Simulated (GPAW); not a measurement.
# Y L₃-edge XANES of YSe (Fm-3m)

Aim: the dependence of the Y L₃ near-edge features of YSe (Fm-3m) on volume.

Program: GPAW 26.7.0. Level of theory: X-ray absorption from dipole matrix elements to empty bands, plane-wave PAW LDA. Results are calculated unless marked as measured.

Report form: the programs' logs are mostly left out.

## 1. Starting point

Symmetry: Fm-3m, No. 225, cubic system. The conventional cell has a = 5.703 Å, b = 5.703 Å, c = 5.703 Å, α = 90.00°, β = 90.00°, γ = 90.00°. Y has 6 Se at 2.85 Å nearest. Se has 6 Y at 2.85 Å nearest. Farther neighbours and most contacts between anions are not listed.

Structure file:

```cif
data_structure
_symmetry_space_group_name_H-M 'Fm-3m'
_symmetry_Int_Tables_number 225
_cell_length_a 5.7030
_cell_length_b 5.7030
_cell_length_c 5.7030
_cell_angle_alpha 90.000
_cell_angle_beta 90.000
_cell_angle_gamma 90.000
_cell_volume 185.49
loop_
_atom_site_label
_atom_site_type_symbol
_atom_site_symmetry_multiplicity
_atom_site_Wyckoff_symbol
_atom_site_fract_x
_atom_site_fract_y
_atom_site_fract_z
_atom_site_occupancy
Y1 Y 4 b 0.50000 0.00000 0.00000 1
Se1 Se 4 a 0.00000 0.00000 0.00000 1
```

## 2. Ground state of the crystal

The ground state comes first: it tells whether the system has a gap, which decides how the excited electron is treated.

scf.py

```python
import numpy as np
from ase import Atoms
from ase.parallel import parprint, paropen
from gpaw import GPAW, PW, FermiDirac, Mixer, MixerDif, setup_paths
from gpaw.test import gen
setup_paths.insert(0, '.')
gen('Y', name='nch2p', xcname='LDA', corehole=(2, 1, 0), write_xml=True)
from gpaw.mpi import world
world.barrier()

atoms = Atoms('YSe',
    cell=[[0, 2.8515, 2.8515],
     [2.8515, 0, 2.8515],
     [2.8515, 2.8515, 0]],
    scaled_positions=[[0.5, 0.5, 0.5],
     [0, 0, 0]],
    pbc=True)
atoms.calc = calc = GPAW(legacy_gpaw=True, mode=PW(430, force_complex_dtype=True), xc='LDA', setups={0: 'nch2p'},
    kpts={'size': (8, 8, 8), 'gamma': True}, occupations=FermiDirac(0.05),
    charge=0, mixer=Mixer(0.1, 5, 50), maxiter=150,
    convergence={'density': 0.0001, 'eigenstates': 1e-6}, txt='scf.txt')
energy = atoms.get_potential_energy() + calc.get_reference_energy()
ef = calc.get_fermi_level()
out = dict(energy=energy, fermi=ef, forces=atoms.get_forces().tolist())
parprint(f'all-electron energy {energy:.4f} eV, Fermi level {ef:.4f} eV')
ev = np.array([[calc.get_eigenvalues(k, s) for k in range(len(calc.get_ibz_k_points()))] for s in range(calc.get_number_of_spins())])
out['homo'], out['lumo'], out['counts'] = ev[ev < ef].max(), ev[ev > ef].min(), sorted(set((ev < ef).sum((0, 2)).tolist()))
out['filled'] = (ev[:, 0] < ef).sum(1).tolist()
import json
with paropen('out.json', 'w') as f:
    json.dump(out, f)
```

Launch:

```bash
> OMP_NUM_THREADS=1 mpirun -n 4 gpaw python scf.py
```

Wall time 5.6 s (4 MPI ranks of Arm Neoverse V1, shared host); peak memory 0.17 GiB; 22 s of CPU time.

The mesh shows no gap, so the system is treated as a metal and the core electron is put at the Fermi level (neutral cell).

## 3. Reference energy of the supercell

The photon energy needs a difference of total energies, so the cell and mesh of the coming hole run are first run without a hole.

Changes to scf.py since step 2:

```diff
@@ -10,11 +10,17 @@
 
-atoms = Atoms('YSe',
-    cell=[[0, 2.8515, 2.8515],
-     [2.8515, 0, 2.8515],
-     [2.8515, 2.8515, 0]],
+atoms = Atoms('Y4Se4',
+    cell=[[0, -5.703, 0],
+     [-5.703, 0, 0],
+     [0, 0, -5.703]],
     scaled_positions=[[0.5, 0.5, 0.5],
-     [0, 0, 0]],
+     [0, 0.5, 0],
+     [0.5, 0, 0],
+     [0, 0, 0.5],
+     [0, 0, 0],
+     [0.5, 0, 0.5],
+     [0, 0.5, 0.5],
+     [0.5, 0.5, 0]],
     pbc=True)
 atoms.calc = calc = GPAW(legacy_gpaw=True, mode=PW(430, force_complex_dtype=True), xc='LDA', setups={0: 'nch2p'},
-    kpts={'size': (8, 8, 8), 'gamma': True}, occupations=FermiDirac(0.05),
+    kpts={'size': (5, 5, 5), 'gamma': True}, occupations=FermiDirac(0.1),
     charge=0, mixer=Mixer(0.1, 5, 50), maxiter=150,
```

The job ended after 15 s (4 MPI ranks; peak memory 0.21 GiB).

Reference energy: -632073.033 eV with the cores included.

## 4. Spectrum with XCH, Y atom 1

The holes are 5.7 Å apart. In GPAW the data set carries the hole's charge, so charge=0 means a charged cell and charge=-1 a neutral one. The excited electron is kept in the cell, where it fills the lowest empty states and screens the hole. After the field has converged, empty bands are computed with the density fixed and the dipole matrix elements are summed.

The absorber has 6 Se at 2.85 Å (octahedral, site symmetry m-3m).

xas.py

```python
import numpy as np
from ase import Atoms
from ase.parallel import parprint, paropen
from gpaw import GPAW, PW, FermiDirac, Mixer, MixerDif, setup_paths
from gpaw.test import gen
setup_paths.insert(0, '.')
gen('Y', name='fch2p', xcname='LDA', corehole=(2, 1, 1), write_xml=True)
from gpaw.mpi import world
world.barrier()

atoms = Atoms('Y4Se4',
    cell=[[0, -5.703, 0],
     [-5.703, 0, 0],
     [0, 0, -5.703]],
    scaled_positions=[[0.5, 0.5, 0.5],
     [0, 0.5, 0],
     [0.5, 0, 0],
     [0, 0, 0.5],
     [0, 0, 0],
     [0.5, 0, 0.5],
     [0, 0.5, 0.5],
     [0.5, 0.5, 0]],
    pbc=True)
atoms.calc = calc = GPAW(legacy_gpaw=True, mode=PW(430, force_complex_dtype=True), xc='LDA', setups={0: 'fch2p'},
    kpts={'size': (5, 5, 5), 'gamma': True}, occupations=FermiDirac(0.1),
    charge=-1, mixer=Mixer(0.1, 5, 50), maxiter=150,
    convergence={'density': 0.0001, 'eigenstates': 1e-6}, txt='scf.txt')
energy = atoms.get_potential_energy() + calc.get_reference_energy()
ef = calc.get_fermi_level()
out = dict(energy=energy, fermi=ef, forces=atoms.get_forces().tolist())
parprint(f'all-electron energy {energy:.4f} eV, Fermi level {ef:.4f} eV')
ev = np.array([[calc.get_eigenvalues(k, s) for k in range(len(calc.get_ibz_k_points()))] for s in range(calc.get_number_of_spins())])
out['homo'], out['lumo'], out['counts'] = ev[ev < ef].max(), ev[ev > ef].min(), sorted(set((ev < ef).sum((0, 2)).tolist()))
out['filled'] = (ev[:, 0] < ef).sum(1).tolist()

from ase.units import Ha
from gpaw.xas import dipole_matrix_elements
nb = int(calc.get_number_of_electrons() / 2) + 133
top, nb = nb, nb + 8 + nb // 12
nscf = calc.fixed_density(kpts={'size': (5, 5, 5), 'gamma': True}, nbands=nb,
    convergence={'bands': top, 'eigenstates': 5e-3}, maxiter=60, txt='nscf.txt')
cell = atoms.cell.array
ops = [cell.T @ U.T @ np.linalg.inv(cell.T) for U in nscf.wfs.kd.symmetry.op_scc]
E = np.arange(-6, 34, 0.1)
fwhm = np.interp(E, [4, 25], [1.5, 3.5])
Y, X, zero, highest = 0, 0, 1e9, 1e9
for spin in range(nscf.get_number_of_spins()):
    wfs = nscf.wfs
    mine = wfs.bd.get_slice()  # this rank's bands
    A = dipole_matrix_elements(wfs.setups[0])
    eps = np.zeros((wfs.kd.nibzkpts, nb))
    d = np.zeros((3, A.shape[1], wfs.kd.nibzkpts, nb), complex)
    for kpt in wfs.kpt_u:
        if kpt.s == spin and 0 in kpt.P_ani:
            eps[kpt.k, mine] = kpt.eps_n * Ha
            d[:, :, kpt.k, mine] = (kpt.weight * wfs.nspins / 2) ** 0.5 * np.inner(A, kpt.P_ani[0])
    world.sum(eps)
    world.sum(d)
    T = np.einsum('amkn,bmkn->abkn', d, d.conj()).real
    T = sum(np.einsum('ai,ijkn,bj->abkn', R, T, R) for R in ops) / len(ops)
    empty = eps > ef
    zero, highest = min(zero, eps[empty].min()), min(highest, eps[:, top - 1].min())
    lines = [(eps, T, empty)] if spin == 0 else lines + [(eps, T, empty)]
for eps, T, empty in lines:
    f = np.einsum('aakn->akn', T).reshape(3, -1)
    x = eps.ravel() - zero
    w = np.interp(x, E, fwhm) / 2.35482
    g = np.exp(-0.5 * ((E[:, None] - x) / w) ** 2) / (w * (2 * np.pi) ** 0.5)
    Y = Y + (f * empty.ravel()) @ g.T
    X = X + (f * ~empty.ravel()) @ g.T
out.update(E=E.round(2).tolist(), xas=Y.tolist(), xes=X.tolist(), zero=zero, valid=highest - zero, nk=len(eps), nb=nb)
for i in range(0, len(E), 10):
    parprint(f'{E[i]:7.2f}', *(f'{v:10.3e}' for v in Y[:, i]))
import json
with paropen('out.json', 'w') as f:
    json.dump(out, f)
```

Launch:

```bash
> OMP_NUM_THREADS=1 mpirun -n 4 gpaw python xas.py
```

Wall time 60 s (4 MPI ranks); peak memory 0.28 GiB.

The Y L₃ spectrum, Y atom 1, excited-electron core hole (neutral cell) (energy from the lowest empty level; intensity scaled to a mean of 1 over the first 20 eV):

```csv
E (eV),intensity
-2.0,0.01
-1.4,0.10
-0.8,0.61
-0.2,1.90
0.4,3.23
1.0,3.66
1.6,3.39
2.2,2.89
2.8,2.06
3.4,1.31
4.0,0.90
4.6,0.62
5.2,0.49
5.8,0.56
6.4,0.71
7.0,0.83
7.6,0.84
8.2,0.74
8.8,0.60
9.4,0.53
10.0,0.54
10.6,0.58
11.2,0.56
11.8,0.50
12.4,0.45
13.0,0.46
13.6,0.53
14.2,0.62
14.8,0.71
15.4,0.75
16.0,0.74
16.6,0.68
17.2,0.59
17.8,0.52
18.4,0.48
19.0,0.48
19.6,0.49
20.2,0.50
20.8,0.50
21.4,0.50
22.0,0.51
22.6,0.52
23.2,0.56
23.8,0.61
24.4,0.66
25.0,0.72
25.6,0.75
26.2,0.76
26.8,0.74
27.4,0.70
28.0,0.65
28.6,0.62
29.2,0.58
29.8,0.55
30.4,0.52
31.0,0.49
31.6,0.47
```

Main maxima below 30 eV (height): 1.0 eV (3.66), 7.4 eV (0.85), 15.6 eV (0.76) and 26.0 eV (0.76). At an L edge the dipole rule selects empty d (and weakly s) states on the absorber, and the strong line at the onset measures the empty part of its d band.

The energy difference (zero at 2096 eV) isn't read as a photon energy: for so heavy an absorber the terms left out (core spin–orbit splitting, the hole's spin, the functional's error) amount to tens of eV or more.

## 5. Reference energy of the supercell

The cell changes for the next run, so it gets a reference energy of its own.

The cell differs from the one that the last finished run ended in (a 5.703 → 5.587 Å, b 5.703 → 5.587 Å, c 5.703 → 5.587 Å).

Changes to scf.py since step 3:

```diff
@@ -11,5 +11,5 @@
 atoms = Atoms('Y4Se4',
-    cell=[[0, -5.703, 0],
-     [-5.703, 0, 0],
-     [0, 0, -5.703]],
+    cell=[[0, -5.58657958, 0],
+     [-5.58657958, 0, 0],
+     [0, 0, -5.58657958]],
     scaled_positions=[[0.5, 0.5, 0.5],
```

Launch:

```bash
> OMP_NUM_THREADS=1 mpirun -n 4 gpaw python scf.py
```

It took 14 s on 4 MPI ranks; peak memory 0.21 GiB; 58 s of CPU time.

Reference energy: -632073.051 eV with the cores included.

## 6. Spectrum with XCH, Y atom 1

Shorter bonds are expected to push antibonding states and scattering resonances up, and longer ones down; the cell is scaled to test that.

Changed against the first core-hole run: volume scale from 1 to 0.94.

Changes to xas.py since step 4:

```diff
@@ -11,5 +11,5 @@
 atoms = Atoms('Y4Se4',
-    cell=[[0, -5.703, 0],
-     [-5.703, 0, 0],
-     [0, 0, -5.703]],
+    cell=[[0, -5.58657958, 0],
+     [-5.58657958, 0, 0],
+     [0, 0, -5.58657958]],
     scaled_positions=[[0.5, 0.5, 0.5],
@@ -37,3 +37,3 @@
 from gpaw.xas import dipole_matrix_elements
-nb = int(calc.get_number_of_electrons() / 2) + 133
+nb = int(calc.get_number_of_electrons() / 2) + 127
 top, nb = nb, nb + 8 + nb // 12
```

Launch:

```bash
> OMP_NUM_THREADS=1 mpirun -n 4 gpaw python xas.py
```

Run time: 53 s. Hardware: 4 MPI ranks; peak memory 0.27 GiB.

| E (eV) | first run | this run |
| --- | --- | --- |
| -2.0 | 0.01 | 0.01 |
| -1.0 | 0.36 | 0.32 |
| 0.0 | 2.40 | 2.13 |
| 1.0 | 3.66 | 3.36 |
| 2.0 | 3.09 | 3.01 |
| 3.0 | 1.77 | 2.00 |
| 4.0 | 0.90 | 1.01 |
| 5.0 | 0.51 | 0.60 |
| 6.0 | 0.61 | 0.54 |
| 7.0 | 0.83 | 0.81 |
| 8.0 | 0.78 | 0.86 |
| 9.0 | 0.57 | 0.66 |
| 10.0 | 0.54 | 0.55 |
| 11.0 | 0.57 | 0.57 |
| 12.0 | 0.48 | 0.52 |
| 13.0 | 0.46 | 0.44 |
| 14.0 | 0.59 | 0.50 |
| 15.0 | 0.73 | 0.65 |
| 16.0 | 0.74 | 0.74 |
| 17.0 | 0.62 | 0.70 |
| 18.0 | 0.50 | 0.57 |
| 19.0 | 0.48 | 0.48 |
| 20.0 | 0.50 | 0.47 |
| 21.0 | 0.50 | 0.49 |
| 22.0 | 0.51 | 0.48 |
| 23.0 | 0.55 | 0.49 |
| 24.0 | 0.63 | 0.52 |
| 25.0 | 0.72 | 0.61 |
| 26.0 | 0.76 | 0.70 |
| 27.0 | 0.72 | 0.75 |
| 28.0 | 0.65 | 0.72 |
| 29.0 | 0.59 | 0.65 |
| 30.0 | 0.54 | 0.60 |
| 31.0 | 0.49 | 0.56 |
| 32.0 | 0.46 | 0.51 |

Against the first run the r.m.s. difference is 9 %. The highest intensity below 24 eV goes from 1.0 eV (3.66) to 1.0 eV (3.36).

The photon energy of the zero moves by -0.21 eV.

## 7. Supercell without a hole, the energy reference

The cell differs from the one that the last finished run ended in (a 5.587 → 5.645 Å, b 5.587 → 5.645 Å, c 5.587 → 5.645 Å).

Changes to scf.py since step 5:

```diff
@@ -11,5 +11,5 @@
 atoms = Atoms('Y4Se4',
-    cell=[[0, -5.58657958, 0],
-     [-5.58657958, 0, 0],
-     [0, 0, -5.58657958]],
+    cell=[[0, -5.64539, 0],
+     [-5.64539, 0, 0],
+     [0, 0, -5.64539]],
     scaled_positions=[[0.5, 0.5, 0.5],
```

Launch:

```bash
> OMP_NUM_THREADS=1 mpirun -n 4 gpaw python scf.py
```

Elapsed: 15 s, on 4 MPI ranks; peak memory 0.21 GiB.

Reference energy: -632073.091 eV with the cores included.

## 8. Spectrum with XCH, Y atom 1

Changed against the first core-hole run: volume scale from 1 to 0.97.

Changes to xas.py since step 6:

```diff
@@ -11,5 +11,5 @@
 atoms = Atoms('Y4Se4',
-    cell=[[0, -5.58657958, 0],
-     [-5.58657958, 0, 0],
-     [0, 0, -5.58657958]],
+    cell=[[0, -5.64539, 0],
+     [-5.64539, 0, 0],
+     [0, 0, -5.64539]],
     scaled_positions=[[0.5, 0.5, 0.5],
@@ -37,3 +37,3 @@
 from gpaw.xas import dipole_matrix_elements
-nb = int(calc.get_number_of_electrons() / 2) + 127
+nb = int(calc.get_number_of_electrons() / 2) + 130
 top, nb = nb, nb + 8 + nb // 12
```

Launch:

```bash
> OMP_NUM_THREADS=1 mpirun -n 4 gpaw python xas.py
```

Wall time 56 s (4 MPI ranks); peak memory 0.27 GiB; 3.7 min of CPU time.

```
E (eV)  first run  this run
  -2.0       0.01      0.01
  -1.0       0.36      0.34
   0.0       2.40      2.27
   1.0       3.66      3.51
   2.0       3.09      3.06
   3.0       1.77      1.88
   4.0       0.90      0.96
   5.0       0.51      0.55
   6.0       0.61      0.58
   7.0       0.83      0.82
   8.0       0.78      0.82
   9.0       0.57      0.61
  10.0       0.54      0.54
  11.0       0.57      0.58
  12.0       0.48      0.50
  13.0       0.46      0.44
  14.0       0.59      0.54
  15.0       0.73      0.69
  16.0       0.74      0.75
  17.0       0.62      0.66
  18.0       0.50      0.53
  19.0       0.48      0.47
  20.0       0.50      0.48
  21.0       0.50      0.50
  22.0       0.51      0.49
  23.0       0.55      0.51
  24.0       0.63      0.57
  25.0       0.72      0.67
  26.0       0.76      0.74
  27.0       0.72      0.75
  28.0       0.65      0.69
  29.0       0.59      0.62
  30.0       0.54      0.57
  31.0       0.49      0.52
  32.0       0.46      0.47
```

The scaled spectrum changes by 4 % r.m.s. The highest intensity below 24 eV goes from 1.0 eV (3.66) to 1.0 eV (3.51).

The photon energy of the zero moves by -0.10 eV.

## 9. Supercell without a hole, the energy reference

The cell and mesh change for the next run, so it gets a reference energy of its own.

The cell differs from the one that the last finished run ended in (a 5.645 → 5.759 Å, b 5.645 → 5.759 Å, c 5.645 → 5.759 Å).

Changes to scf.py since step 7:

```diff
@@ -11,5 +11,5 @@
 atoms = Atoms('Y4Se4',
-    cell=[[0, -5.64539, 0],
-     [-5.64539, 0, 0],
-     [0, 0, -5.64539]],
+    cell=[[0, -5.75946902, 0],
+     [-5.75946902, 0, 0],
+     [0, 0, -5.75946902]],
     scaled_positions=[[0.5, 0.5, 0.5],
@@ -24,3 +24,3 @@
 atoms.calc = calc = GPAW(legacy_gpaw=True, mode=PW(430, force_complex_dtype=True), xc='LDA', setups={0: 'nch2p'},
-    kpts={'size': (5, 5, 5), 'gamma': True}, occupations=FermiDirac(0.1),
+    kpts={'size': (4, 4, 4), 'gamma': True}, occupations=FermiDirac(0.1),
     charge=0, mixer=Mixer(0.1, 5, 50), maxiter=150,
```

Launch:

```bash
> OMP_NUM_THREADS=1 mpirun -n 4 gpaw python scf.py
```

Wall time 15 s (4 MPI ranks); peak memory 0.21 GiB; 58 s of CPU time.

Reference energy: -632073.046 eV with the cores included.

## 10. Spectrum with XCH, Y atom 1

Changed against the first core-hole run: volume scale from 1 to 1.03; the field's mesh follows (5×5×5 to 4×4×4).

Changes to xas.py since step 8:

```diff
@@ -11,5 +11,5 @@
 atoms = Atoms('Y4Se4',
-    cell=[[0, -5.64539, 0],
-     [-5.64539, 0, 0],
-     [0, 0, -5.64539]],
+    cell=[[0, -5.75946902, 0],
+     [-5.75946902, 0, 0],
+     [0, 0, -5.75946902]],
     scaled_positions=[[0.5, 0.5, 0.5],
@@ -24,3 +24,3 @@
 atoms.calc = calc = GPAW(legacy_gpaw=True, mode=PW(430, force_complex_dtype=True), xc='LDA', setups={0: 'fch2p'},
-    kpts={'size': (5, 5, 5), 'gamma': True}, occupations=FermiDirac(0.1),
+    kpts={'size': (4, 4, 4), 'gamma': True}, occupations=FermiDirac(0.1),
     charge=-1, mixer=Mixer(0.1, 5, 50), maxiter=150,
@@ -37,3 +37,3 @@
 from gpaw.xas import dipole_matrix_elements
-nb = int(calc.get_number_of_electrons() / 2) + 130
+nb = int(calc.get_number_of_electrons() / 2) + 136
 top, nb = nb, nb + 8 + nb // 12
```

Launch:

```bash
> OMP_NUM_THREADS=1 mpirun -n 4 gpaw python xas.py
```

Wall time 63 s (4 MPI ranks); peak memory 0.28 GiB.

| E (eV) | first run | this run |
| --- | --- | --- |
| -2.0 | 0.01 | 0.00 |
| -1.0 | 0.36 | 0.26 |
| 0.0 | 2.40 | 2.15 |
| 1.0 | 3.66 | 3.72 |
| 2.0 | 3.09 | 3.08 |
| 3.0 | 1.77 | 1.66 |
| 4.0 | 0.90 | 0.83 |
| 5.0 | 0.51 | 0.50 |
| 6.0 | 0.61 | 0.66 |
| 7.0 | 0.83 | 0.86 |
| 8.0 | 0.78 | 0.75 |
| 9.0 | 0.57 | 0.54 |
| 10.0 | 0.54 | 0.57 |
| 11.0 | 0.57 | 0.58 |
| 12.0 | 0.48 | 0.48 |
| 13.0 | 0.46 | 0.51 |
| 14.0 | 0.59 | 0.66 |
| 15.0 | 0.73 | 0.78 |
| 16.0 | 0.74 | 0.74 |
| 17.0 | 0.62 | 0.59 |
| 18.0 | 0.50 | 0.50 |
| 19.0 | 0.48 | 0.51 |
| 20.0 | 0.50 | 0.53 |
| 21.0 | 0.50 | 0.53 |
| 22.0 | 0.51 | 0.55 |
| 23.0 | 0.55 | 0.61 |
| 24.0 | 0.63 | 0.71 |
| 25.0 | 0.72 | 0.78 |
| 26.0 | 0.76 | 0.78 |
| 27.0 | 0.72 | 0.71 |
| 28.0 | 0.65 | 0.64 |
| 29.0 | 0.59 | 0.58 |
| 30.0 | 0.54 | 0.52 |
| 31.0 | 0.49 | 0.48 |
| 32.0 | 0.46 | 0.49 |

The scaled spectrum changes by 5 % r.m.s. The highest intensity below 24 eV stays at 1.0 eV.

The photon energy of the zero moves by +0.06 eV.

## 11. The volumes side by side

```
volume  nearest distance (Å)  shift of the zero (eV)  maximum 1 (eV above own zero)  maximum 2 (eV above own zero)  maximum 3 (eV above own zero)  maximum 4 (eV above own zero)
  0.94                 2.793                   -0.21                            1.0                            7.6                           16.2                           27.0
  0.97                 2.823                   -0.10                            1.0                            7.4                           15.8                           26.6
     1                 2.852                   +0.00                            1.0                            7.4                           15.6                           26.0
  1.03                 2.880                   +0.06                            1.0                            7.2                           15.2                           25.4
```

The curves, each shifted by its zero's change so that they share one photon-energy axis, counted from the zero at V × 1:

```
E (eV)  V × 0.94  V × 0.97  V × 1  V × 1.03
  -2.0      0.02      0.01   0.01      0.00
  -1.0      0.57      0.46   0.36      0.22
   0.0      2.57      2.49   2.40      1.99
   1.0      3.34      3.49   3.66      3.69
   2.0      2.89      2.98   3.09      3.15
   3.0      1.70      1.74   1.77      1.74
   4.0      0.91      0.91   0.90      0.86
   5.0      0.54      0.53   0.51      0.51
   6.0      0.59      0.61   0.61      0.65
   7.0      0.85      0.84   0.83      0.85
   8.0      0.83      0.80   0.78      0.77
   9.0      0.62      0.60   0.57      0.55
  10.0      0.55      0.54   0.54      0.57
  11.0      0.57      0.57   0.57      0.58
  12.0      0.50      0.49   0.48      0.48
  13.0      0.44      0.45   0.46      0.50
  14.0      0.53      0.56   0.59      0.65
  15.0      0.68      0.70   0.73      0.78
  16.0      0.75      0.75   0.74      0.74
  17.0      0.68      0.65   0.62      0.60
  18.0      0.54      0.52   0.50      0.51
  19.0      0.47      0.47   0.48      0.51
  20.0      0.47      0.49   0.50      0.53
  21.0      0.49      0.49   0.50      0.53
  22.0      0.48      0.49   0.51      0.54
  23.0      0.49      0.52   0.55      0.61
  24.0      0.54      0.58   0.63      0.70
  25.0      0.63      0.68   0.72      0.78
  26.0      0.72      0.75   0.76      0.78
  27.0      0.75      0.74   0.72      0.72
  28.0      0.71      0.68   0.65      0.64
  29.0      0.64      0.62   0.59      0.58
  30.0      0.59      0.57   0.54      0.52
  31.0      0.55      0.52   0.49      0.49
  32.0      0.49      0.47   0.46      0.49
```

## 12. What came out

```
absorber and edge             : Y L₃, atom 1 of the ground-state input (counted from 1)
surroundings                  : 6 Se at 2.85 Å (octahedral, site symmetry m-3m)
highest intensity below 24 eV : 1.0 eV above the zero, height 3.66
```

In words: From V × 0.94 to V × 1.03 the nearest distance grows by 0.086 Å and the zero moves by +0.28 eV. Above their own zero, the maxima move from 1.0 to 1.0 eV, from 7.6 to 7.2 eV, from 16.2 to 15.2 eV and from 27.0 to 25.4 eV. The one highest in energy moves most, in the direction that the rule ΔE·R² ≈ constant for scattering resonances gives. The Y L₃ edge of atom 1, with 6 Se at 2.85 Å (octahedral, site symmetry m-3m), has its highest intensity of the first 24 eV at 1.0 eV above the zero, 3.7 times the mean level of the first 20 eV (Gaussian full width 1.5 eV up to 4 eV, rising linearly to 3.5 eV at 25 eV). Only the L₃ part is meant: spin–orbit coupling of the core level isn't computed and the L₂ copy isn't added. The primitive cell holds an odd number of electrons, so a spin-paired run has to come out metallic; that is right for a metal, but some such compounds are magnetic or distorted insulators. The holes are only 5.7 Å apart, so the shape is probably not converged with cell size; no larger cell was run here. Lifetime broadening is put in by hand, and intensities beyond about 20 eV depend on it and on the partial waves; weight that the partial waves miss at high energy is lost. The structure is a published determination, not relaxed.

[Logs are printed without paths, hosts, clocks, repeated set-up lines and the standing remarks that a program may print on its own settings, such as how far it seeks lower states.]

[Hosts, paths, dates, database ids (printed as entryN), source tags and the programs' standing remarks are cut or masked in the printed files.]

[Lists of maxima count a maximum above −3 eV only where it reaches 4 % of the highest in the window and stands out from its surroundings by 2 % of it (1.5 % where it reaches 55 %); shoulders and weaker maxima are passed over, and of the rest the first, up to two pre-edge ones and the few strongest are named.]
